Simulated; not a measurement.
# MnGa2S4: which magnetic order is lowest

Wanted: the moments of MnGa2S4 and the energy of each order that was tried.

Main program and level: unnamed code; PBEsol with U = 2.4 eV on Mn d; plane-wave spin-polarised DFT, collinear, default PAW files, self-consistent single point.

### 1. The structure

It takes space group Pm (No. 6, monoclinic). Conventional cell: a = 6.237 Å, b = 3.710 Å, c = 6.778 Å, α = 90.00°, β = 90.33°, γ = 90.00°. Nearest to Mn lie 4 S at 2.39 to 2.45 Å. Ga has 4 S at 2.21 to 2.42 Å nearest. Ga has 4 S at 2.22 to 2.40 Å nearest. Nearest to S lie 2 Ga at 2.34 Å and 1 Mn at 2.39 Å. S has 2 Ga at 2.34 Å and 1 Mn at 2.39 Å nearest. S has 2 Ga at 2.40 to 2.42 Å and 2 Mn at 2.45 Å nearest. Farther neighbours and most contacts between anions are not listed.

### 2. Start 1: ferro +

The first start has every moment pointing the same way.

File input.yaml:

```yaml
crystal:
  lattice:
    - [6.237038, 0.0, 0.0]
    - [0.0, 3.709567, 0.0]
    - [-0.039291, 0.0, 6.778263]
  atoms:
    - { symbol: Mn, position: [0.367017, 0.0, 0.65251], spin: 4.5 }
    - { symbol: Ga, position: [0.901603, 0.5, 0.851202] }
    - { symbol: Ga, position: [0.354356, 0.5, 0.168727] }
    - { symbol: S, position: [0.983447, 0.0, 0.656303] }
    - { symbol: S, position: [0.507831, 0.0, 0.324593] }
    - { symbol: S, position: [0.512963, 0.5, 0.846913] }
    - { symbol: S, position: [0.997783, 0.5, 0.165751] }
magnetization:
  spin_polarized: true
kpoints:
  mp_grid: { grid: [6, 8, 6] }
hamiltonian:
  xc: pbesol
  hubbard:
    sites: [{ species: Mn, l: d, u_eff: 2.4 }]
    projectors: ortho-atomic
scf:
  occupations: { method: fermi_dirac, width: 0.1 }
checkpoint:
  write: ground.run
  compress: false
  write_wavefunctions: false
  write_every: 100000
```

Run with:

```
$ dft run input.yaml --threads 4 --pin off --max-ram 8192MiB --backend cpu --events-out ev --progress --plain --runs-dir out
```

Numbers of over 12 decimals in the logs are rounded to 6 here.

Output:

```text
Engine: dft, aarch64-unknown-linux-gnu
Pseudopotentials: kind: paw
Pseudopotential: Mn, paw, valence charge 15, recommended cutoff 420 eV (normal), Mn.paw
Pseudopotential: Ga, paw, valence charge 13, recommended cutoff 420 eV (normal), Ga.paw
Pseudopotential: S, paw, valence charge 6, recommended cutoff 420 eV (normal), S.paw
Functional definition: PBEsol
  exchange = pbesol_x
  correlation = pbesol_c
Crystal: 7 atoms, lattice volume = 156.827 Å³
Basis set: ecut = 420 eV, 3055 PW (Γ)
Bands: 42, of which v1, the nominal top of the filled ones, is band 33 counted from 1 (32 counted from 0)
Symmetry: 2 space group operations
Space group: Pm (ITA 6), of the structure as read, at distance tolerance 5.4e-5 Å
Magnetic group: BNS 6.18 (UNI 25), of the structure as read, at distance tolerance 5.4e-5 Å
k-points: 100 of 288 (time reversal used)
Non-local potential: Mn, projectors of the file, l = 0: 3, l = 1: 2, l = 2: 3, l = 3: 1
Non-local potential: Ga, projectors of the file, l = 0: 2, l = 1: 2, l = 2: 3, l = 3: 1
Non-local potential: S, projectors of the file, l = 0: 2, l = 1: 2, l = 2: 2
PAW form: soft (Blöchl's): semilocal exchange-correlation on the pseudo side does not see the compensation charge
PAW frozen core: Mn, regenerated for the run's functional, and the local potential with it (the file was generated under x = pbe(κ = 0.804, μ = 0.219515), c = pbe(β = 0.066725))
PAW frozen core: Ga, regenerated for the run's functional, and the local potential with it (the file was generated under x = pbe(κ = 0.804, μ = 0.219515), c = pbe(β = 0.066725))
PAW frozen core: S, regenerated for the run's functional, and the local potential with it (the file was generated under x = pbe(κ = 0.804, μ = 0.219515), c = pbe(β = 0.066725))
PAW one-centre angular grid: Mn, 590 points (default); XC on 64 Gauss nodes
PAW one-centre angular grid: Ga, 590 points (default); XC on 64 Gauss nodes
PAW one-centre angular grid: S, 110 points (default); XC on 64 Gauss nodes
Initial density: superposition of atomic densities (chi_scale 0.1, normalization cell, long waves kept (reshape's long-wave potential 0.10 eV rms))
Starting moments: Σ|m| = 4.5 μB on 1 of 7 sites
Initial wavefunctions: pseudopotential atomic-orbital guess
Functional: x = pbesol(κ = 0.804, μ = 0.123457), c = pbesol(β = 0.046)
SCF iter   1: F=—  HF=-14898.978417 eV  |F-HF|=—  |Δ(HF+E_count)|=         —  Δρ=2.58e-2 (↑2.58e-2 ↓2.43e-2)  dr2=5.41e0  dr2_m=6.64e-2  M=4.975 μB ∫|m|=4.977 μB  β_m=1.00  ethr=3.10e-3  ⟨swp⟩=6.5  Hψ=32430  notcnv=0
preconditioner: auto → Resta (q_TF=auto, 2.356 Å⁻¹)  ε∞=4.8  [insulator: Δε(μ)=0.343 eV  Ē_g=11.547 eV  σ=0.100 eV  W_gap=0.69  n_scr=38 (ndim 8)  ℏωp=22.4 eV  f_vac=0.010  D(μ)=0.41/eV (n_scr^D=0)  ε∞_Penn≈4.8]
spin=Collinear: Resta preconditioning applied to the charge; magnetization (m = ρ↑ − ρ↓) channel mixes plain (no charge-response kernel on spin).
SCF iter   2: F=—  HF=-14898.408198 eV  |F-HF|=—  |Δ(HF+E_count)|=   5.70e-1  Δρ=1.41e-2 (↑1.41e-2 ↓1.32e-2)  dr2=1.36e0  dr2_m=3.11e-2  M=5.000 μB ∫|m|=5.019 μB  β_m=1.00  ethr=3.10e-3  ⟨swp⟩=3.5  Hψ=18802  notcnv=0  defer=348
SCF iter   3: F=—  HF=-14898.167316 eV  |F-HF|=—  |Δ(HF+E_count)|=   2.41e-1  Δρ=7.72e-3 (↑7.72e-3 ↓7.42e-3)  dr2=3.61e-1  dr2_m=1.91e-3  M=5.000 μB ∫|m|=5.034 μB  β_m=1.00  ethr=2.10e-3  ⟨swp⟩=2.8  Hψ=11884  notcnv=0  defer=292
SCF iter   4: F=—  HF=-14898.140481 eV  |F-HF|=—  |Δ(HF+E_count)|=   2.68e-2  Δρ=2.48e-3 (↑2.48e-3 ↓2.38e-3)  dr2=3.87e-2  dr2_m=2.18e-4  M=4.999 μB ∫|m|=5.045 μB  β_m=1.00  ethr=5.55e-4  ⟨swp⟩=2.7  Hψ=14518  notcnv=0  defer=256
SCF iter   5: F=—  HF=-14898.161276 eV  |F-HF|=—  |Δ(HF+E_count)|=   2.08e-2  Δρ=7.64e-4 (↑7.64e-4 ↓7.21e-4)  dr2=4.27e-3  dr2_m=2.10e-5  M=4.999 μB ∫|m|=5.048 μB  β_m=0.30  ethr=5.96e-5  ⟨swp⟩=2.9  Hψ=14938  notcnv=0  defer=231
Mixer restart at iter 5: flushing history
spin-set hold released at iteration 5 (site moments contracting): the magnetisation degrees of freedom join the quasi-Newton model from the next iteration; the mixer history was flushed
SCF iter   6: F=—  HF=-14898.170412 eV  |F-HF|=—  |Δ(HF+E_count)|=   9.14e-3  Δρ=5.83e-4 (↑5.83e-4 ↓5.71e-4)  dr2=2.90e-3  dr2_m=1.40e-5  M=4.999 μB ∫|m|=5.049 μB  β_m=0.64  ethr=6.57e-6  ⟨swp⟩=2.0  Hψ=9767  notcnv=0  defer=228
SCF iter   7: F=—  HF=-14898.180877 eV  |F-HF|=—  |Δ(HF+E_count)|=   1.05e-2  Δρ=3.11e-4 (↑3.11e-4 ↓2.96e-4)  dr2=6.04e-4  dr2_m=1.55e-6  M=4.999 μB ∫|m|=5.049 μB  β_m=0.56  ethr=4.46e-6  ⟨swp⟩=2.0  Hψ=14655  notcnv=0  defer=228
SCF iter   8: F=—  HF=-14898.180742 eV  |F-HF|=—  |Δ(HF+E_count)|=   1.36e-4  Δρ=1.27e-4 (↑1.27e-4 ↓1.20e-4)  dr2=1.80e-4  dr2_m=2.68e-6  M=4.999 μB ∫|m|=5.050 μB  β_m=0.78  ethr=9.30e-7  ⟨swp⟩=2.6  Hψ=15828  notcnv=0  defer=211
SCF iter   9: F=—  HF=-14898.180921 eV  |F-HF|=—  |Δ(HF+E_count)|=   1.79e-4  Δρ=6.67e-5 (↑6.67e-5 ↓4.32e-5)  dr2=2.46e-5  dr2_m=3.74e-7  M=4.999 μB ∫|m|=5.050 μB  β_m=0.76  ethr=2.77e-7  ⟨swp⟩=2.0  Hψ=11453  notcnv=0  defer=211
SCF iter  10: F=—  HF=-14898.180937 eV  |F-HF|=—  |Δ(HF+E_count)|=   1.59e-5  Δρ=5.12e-5 (↑5.12e-5 ↓3.19e-5)  dr2=9.11e-6  dr2_m=2.25e-7  M=4.999 μB ∫|m|=5.050 μB  β_m=0.62  ethr=3.79e-8  ⟨swp⟩=2.0  Hψ=14935  notcnv=0  defer=210
SCF iter  11: F=—  HF=-14898.180936 eV  |F-HF|=—  |Δ(HF+E_count)|=   7.25e-7  Δρ=7.24e-6 (↑5.67e-6 ↓7.24e-6)  dr2=2.96e-7  dr2_m=1.34e-8  M=4.999 μB ∫|m|=5.050 μB  β_m=0.81  ethr=1.40e-8  ⟨swp⟩=2.0  Hψ=14388  notcnv=0  defer=210
SCF iter  12: F=-14898.180937 eV  HF=-14898.180937 eV  |F-HF|=3.43e-8  |Δ(HF+E_count)|=   5.48e-7  Δρ=1.63e-6 (↑1.63e-6 ↓1.50e-6)  dr2=2.20e-8  dr2_m=1.59e-10  M=4.999 μB ∫|m|=5.050 μB  ethr=1.54e-10  ⟨swp⟩=3.0  Hψ=17576  notcnv=0
SCF 1 converged in 12 iterations: F = -14898.180937 eV  dr2 = 2.20e-8
  greatest PAW one-centre occupation: 1.003 electrons in one spin orbital (limit 2), on the Mn atom at site 0 (counted from 0), in its partial waves of l = 1
SCF converged after 12 iterations
Magnetization: 4.9992 μB (34.9996 up, 30.0004 down)
Absolute magnetization: 5.0486 μB (∫|ρ↑−ρ↓|, with the PAW one-centre terms)
Spin contamination: 0.0178 ħ² per cell (⟨S²⟩ above its minimum at these occupations)
Per-site moments (μB) at R_I (Å): [(4.189651, 0.986959), (0.012044, 0.912270), (0.012997, 0.917373), (0.019389, 0.963337), (0.022463, 0.963964), (0.044652, 0.990173), (0.0098403, 0.912270)]
Free energy (F): -14898.180937 eV
Harris-Foulkes:  -14898.180937 eV  (|F-HF|=3.43e-8)
Internal energy: -14898.179839 eV  (E = F + TS)
E sigma→0 (E₀):  -14898.180388 eV
Entropy (-TS):   -0.001098 eV (-0.157 meV/atom)
Fermi energy:    6.281746 eV
--- Per-component energies (eV) ---
  E_band       = -575.566455
  E_kinetic    = 952.281365
  E_local      = -8158.065348  (includes V_loc(G=0)·N_el)
  E_nonlocal   = 1223.520488
  E_hartree    = 3585.567224
  E_xc         = -628.131742
  E_vxc        = -602.632851  (∫ρ·V_xc dr)
  E_hubbard    = 0.486615  (on-site DFT+U / exact-exchange correction)
  E_vhub       = -5.431574  (the Hubbard potential's part of the band-sum identity)
  E_paw        = -7516.614574  (= ΣΔE_a)
  E_vpaw       = -1156.371068  (= ΣTr[D̂ρ^β])
  E_aug_tail   = -0.000240  (compensation charges beyond the density's cutoff)
  E_ewald      = -4359.367030
  E_core_change = 2.143403  (= ΣΔE_core)
  E_smearing   = -0.001098  (= −TS)
  E_closure    = 0.000000  (closes the sum)
  Σ components = -14898.180937   (vs F -14898.180937, Δ=0.00e0)
Occupation matrices written to <dir>
```

Elapsed: 36 s, on 4 threads of Arm Neoverse V2, shared host; peak memory 1.3 GiB.

Reading the cycles: dr2 is the Hartree energy of the density residual (eV), the measure of convergence; HF is the Harris–Foulkes estimate of the energy, which meets the free energy F at convergence.

Site moment by atom:

```tsv
atom	site moment (μB)
Mn1	4.19
Ga2	0.01
Ga3	0.01
S4	0.02
S5	0.02
S6	0.04
S7	0.01
```

The run ends ferromagnetic, with moments up to 4.19 μB.

### 3. Order 2, typed as antiferro q=(1/2,1/2,0) +−

Wavevectors q are in fractions of the reciprocal vectors of the first cell as typed.

Opposed moments come next.

To compare like with like, the orbital state of the lowest run so far is carried over.

This order needs a doubled cell of 14 atoms.

File input.yaml:

```yaml
crystal:
  lattice:
    - [12.474076, 0.0, 0.0]
    - [6.237038, 3.709567, 0.0]
    - [-0.039291, 0.0, 6.778263]
  atoms:
    - { symbol: Mn, position: [0.1835085, 0.0, 0.65251], spin: 4.5 }
    - { symbol: Mn, position: [0.6835085, 0.0, 0.65251], spin: -4.5 }
    - { symbol: Ga, position: [0.2008015, 0.5, 0.851202] }
    - { symbol: Ga, position: [0.7008015, 0.5, 0.851202] }
    - { symbol: Ga, position: [0.927178, 0.5, 0.168727] }
    - { symbol: Ga, position: [0.427178, 0.5, 0.168727] }
    - { symbol: S, position: [0.4917235, 0.0, 0.656303] }
    - { symbol: S, position: [0.9917235, 0.0, 0.656303] }
    - { symbol: S, position: [0.2539155, 0.0, 0.324593] }
    - { symbol: S, position: [0.7539155, 0.0, 0.324593] }
    - { symbol: S, position: [0.0064815, 0.5, 0.846913] }
    - { symbol: S, position: [0.5064815, 0.5, 0.846913] }
    - { symbol: S, position: [0.2488915, 0.5, 0.165751] }
    - { symbol: S, position: [0.7488915, 0.5, 0.165751] }
magnetization:
  spin_polarized: true
kpoints:
  mp_grid: { grid: [5, 10, 5] }
hamiltonian:
  xc: pbesol
  hubbard:
    occupation_matrices:
      a0_more:
        matrix:
          - [0.9888, -0.004, 0.0, 0.0018, 0.0]
          - [-0.004, 0.9911, 0.0, -0.0011, 0.0]
          - [0.0, 0.0, 0.9887, 0.0, 0.0024]
          - [0.0018, -0.0011, 0.0, 0.9883, 0.0]
          - [0.0, 0.0, 0.0024, 0.0, 0.9903]
      a0_less:
        matrix:
          - [0.0946, 0.0208, 0.0, -0.0243, 0.0]
          - [0.0208, 0.0762, 0.0, 0.0245, 0.0]
          - [0.0, 0.0, 0.0782, 0.0, -0.0336]
          - [-0.0243, 0.0245, 0.0, 0.0894, 0.0]
          - [0.0, 0.0, -0.0336, 0.0, 0.0519]
    sites:
      - { site: 0, l: d, u_eff: 2.4, starting_ns: [{ spin: up, occupation_matrix: a0_more }, { spin: down, occupation_matrix: a0_less }] }
      - { site: 1, l: d, u_eff: 2.4, starting_ns: [{ spin: up, occupation_matrix: a0_less }, { spin: down, occupation_matrix: a0_more }] }
    projectors: ortho-atomic
scf:
  occupations: { method: fermi_dirac, width: 0.1 }
  lower_state_search: "off"
checkpoint:
  write: ground.run
  compress: false
  write_wavefunctions: false
  write_every: 100000
```

Output:

```text
[...]
Crystal: 14 atoms, lattice volume = 313.653 Å³
Basis set: ecut = 420 eV, 6111 PW (Γ)
Bands: 84, of which v1, the nominal top of the filled ones, is band 65 counted from 1 (64 counted from 0)
Symmetry: 2 space group operations
[...]
k-points: 78 of 250 (time reversal used)
[...]
Starting moments: Σ|m| = 9 μB on 2 of 14 sites
Starting magnetic order: antiferromagnet; a translation exchanges its spin sublattices: spin-degenerate at every k-point
[...]
SCF iter   1: F=—  HF=-29798.221080 eV  |F-HF|=—  |Δ(HF+E_count)|=         —  Δρ=2.57e-2 (↑2.57e-2 ↓2.57e-2)  dr2=1.16e1  dr2_m=1.14e-1  M=0.000 μB ∫|m|=9.304 μB  β_m=1.00  ethr=3.10e-3  ⟨swp⟩=5.7  Hψ=24040  notcnv=0  defer=133
[...]
SCF iter  12: F=-29796.476515 eV  HF=-29796.476515 eV  |F-HF|=7.50e-8  |Δ(HF+E_count)|=   1.02e-6  Δρ=2.00e-6 (↑2.00e-6 ↓2.00e-6)  dr2=5.61e-8  dr2_m=1.37e-9  M=0.000 μB ∫|m|=9.735 μB  ethr=7.69e-11  ⟨swp⟩=2.0  Hψ=17871  notcnv=0
SCF 1 converged in 12 iterations: F = -29796.476515 eV  dr2 = 5.61e-8
[...]
SCF converged after 12 iterations
Magnetization: 0.0000 μB (65.0000 up, 65.0000 down)
Absolute magnetization: 9.7363 μB (∫|ρ↑−ρ↓|, with the PAW one-centre terms)
[...]
Per-site moments (μB) at R_I (Å): [(4.157369, 0.986959), (-4.157369, 0.986959), (2.596946435926292e-16, 0.912270), (-2.3610558188530175e-16, 0.912270), (1.5770334422277137e-17, 0.917373), (-4.174114084586375e-17, 0.917373), (-0.014411, 0.963337), (0.014411, 0.963337), (0.00446158, 0.963964), (-0.00446158, 0.963964), (5.020239164851554e-17, 0.990173), (2.1219791255123167e-16, 0.990173), (-1.5439178421768342e-16, 0.912270), (5.66911349359212e-17, 0.912270)]
Free energy (F): -29796.476515 eV
[...]
Internal energy: -29796.475650 eV  (E = F + TS)
E sigma→0 (E₀):  -29796.476083 eV
Entropy (-TS):   -0.000865 eV (-0.062 meV/atom)
Fermi energy:    6.371811 eV
[...]
--- Specified on-site occupations, and those of the state reported ---
  electrons in the specified blocks: 10.6750 specified, 10.7099 found
  site 0 (l=d) ↓: largest change of an orbital's occupation 0.0154; electrons 0.3903 specified, 0.4153 found; spectral distance 0.0150
  site 1 (l=d) ↑: largest change of an orbital's occupation 0.0154; electrons 0.3903 specified, 0.4153 found; spectral distance 0.0150
[...]
Occupation matrices written to <dir>
```

The job ended after 65 s (4 threads; peak memory 3.1 GiB; 4.3 min of CPU time).

Site moment by atom:

```tsv
atom	site moment (μB)
Mn1	4.16
Mn2	-4.16
Ga3	0.00
Ga4	0.00
Ga5	0.00
Ga6	0.00
S7	-0.01
S8	0.01
S9	0.00
S10	0.00
S11	0.00
S12	0.00
S13	0.00
S14	0.00
```

The run ends antiferromagnetic, with moments up to 4.16 μB, 8.19 meV an atom below the first run in free energy.

### 4. Run 3 (antiferro q=(0,1/2,0) +−)

The density is converged from the given moments; the state reached depends on that start.

The shells start from the occupation matrices of the lowest run so far, in the hope that the orders share one orbital state.

The cell is doubled to 14 atoms to hold this order.

This run holds the same structure in another cell (a 12.474 → 6.237 Å, b 7.257 → 7.419 Å, α 90.3 → 90.0°, γ 30.7 → 90.0°).

File input.yaml:

```yaml
crystal:
  lattice:
    - [6.237038, 0.0, 0.0]
    - [0.0, 7.419134, 0.0]
    - [-0.039291, 0.0, 6.778263]
  atoms:
    - { symbol: Mn, position: [0.367017, 0.0, 0.65251], spin: 4.5 }
    - { symbol: Mn, position: [0.367017, 0.5, 0.65251], spin: -4.5 }
    - { symbol: Ga, position: [0.901603, 0.25, 0.851202] }
    - { symbol: Ga, position: [0.901603, 0.75, 0.851202] }
    - { symbol: Ga, position: [0.354356, 0.25, 0.168727] }
    - { symbol: Ga, position: [0.354356, 0.75, 0.168727] }
    - { symbol: S, position: [0.983447, 0.0, 0.656303] }
    - { symbol: S, position: [0.983447, 0.5, 0.656303] }
    - { symbol: S, position: [0.507831, 0.0, 0.324593] }
    - { symbol: S, position: [0.507831, 0.5, 0.324593] }
    - { symbol: S, position: [0.512963, 0.25, 0.846913] }
    - { symbol: S, position: [0.512963, 0.75, 0.846913] }
    - { symbol: S, position: [0.997783, 0.25, 0.165751] }
    - { symbol: S, position: [0.997783, 0.75, 0.165751] }
magnetization:
  spin_polarized: true
kpoints:
  mp_grid: { grid: [6, 4, 6] }
hamiltonian:
  xc: pbesol
  hubbard:
    occupation_matrices:
      a0_more:
        matrix:
          - [0.9879, -0.0037, 0.0, 0.0009, 0.0]
          - [-0.0037, 0.9906, 0.0, -0.0009, 0.0]
          - [0.0, 0.0, 0.9856, 0.0, 0.0044]
          - [0.0009, -0.0009, 0.0, 0.987, 0.0]
          - [0.0, 0.0, 0.0044, 0.0, 0.9885]
      a0_less:
        matrix:
          - [0.0981, 0.0192, 0.0, -0.0213, 0.0]
          - [0.0192, 0.079, 0.0, 0.0225, 0.0]
          - [0.0, 0.0, 0.0885, 0.0, -0.0407]
          - [-0.0213, 0.0225, 0.0, 0.0922, 0.0]
          - [0.0, 0.0, -0.0407, 0.0, 0.0575]
    sites:
      - { site: 0, l: d, u_eff: 2.4, starting_ns: [{ spin: up, occupation_matrix: a0_more }, { spin: down, occupation_matrix: a0_less }] }
      - { site: 1, l: d, u_eff: 2.4, starting_ns: [{ spin: up, occupation_matrix: a0_less }, { spin: down, occupation_matrix: a0_more }] }
    projectors: ortho-atomic
scf:
  occupations: { method: fermi_dirac, width: 0.1 }
  lower_state_search: "off"
checkpoint:
  write: ground.run
  compress: false
  write_wavefunctions: false
  write_every: 100000
```

Output:

```text
[...]
Crystal: 14 atoms, lattice volume = 313.653 Å³
Basis set: ecut = 420 eV, 6135 PW (Γ)
Bands: 84, of which v1, the nominal top of the filled ones, is band 65 counted from 1 (64 counted from 0)
Symmetry: 2 space group operations
[...]
k-points: 60 of 144 (time reversal used)
[...]
Starting moments: Σ|m| = 9 μB on 2 of 14 sites
[...]
Free energy (F): -29796.479193 eV
[...]
Internal energy: -29796.478247 eV  (E = F + TS)
E sigma→0 (E₀):  -29796.478720 eV
Entropy (-TS):   -0.000946 eV (-0.068 meV/atom)
Fermi energy:    6.367955 eV
[...]
--- Specified on-site occupations, and those of the state reported ---
  electrons in the specified blocks: 10.7098 specified, 10.7117 found
[...]
Occupation matrices written to <dir>
[key lines of the parts left out:]
SCF converged after 12 iterations
Magnetization: 0.0000 μB (65.0000 up, 65.0000 down)
```

Elapsed: 47 s, on 4 threads; peak memory 2.4 GiB.

Site moment by atom:

```tsv
atom	site moment (μB)
Mn1	4.16
Mn2	-4.16
Ga3	0.00
Ga4	0.00
Ga5	0.00
Ga6	0.00
S7	0.01
S8	-0.01
S9	0.01
S10	-0.01
S11	0.00
S12	0.00
S13	0.00
S14	0.00
```

The run ends antiferromagnetic, with moments up to 4.16 μB, 8.38 meV an atom below the first run in free energy.

(Part 1 of 2 ends here.)

[Logs and program files are shortened in this print: banners, set-up blocks, solver, clock and traceback lines can be left out without a mark of their own.]

[Logs are printed without paths, hosts, clocks, repeated set-up lines and the standing remarks that a program may print on its own settings, such as how far it seeks lower states.]

[Hosts, paths, dates, database ids (printed as entryN), source tags and the programs' standing remarks are cut or masked in the printed files.]

[Where a cell is said to come from a database of computed structures, the database is the Materials Project.]
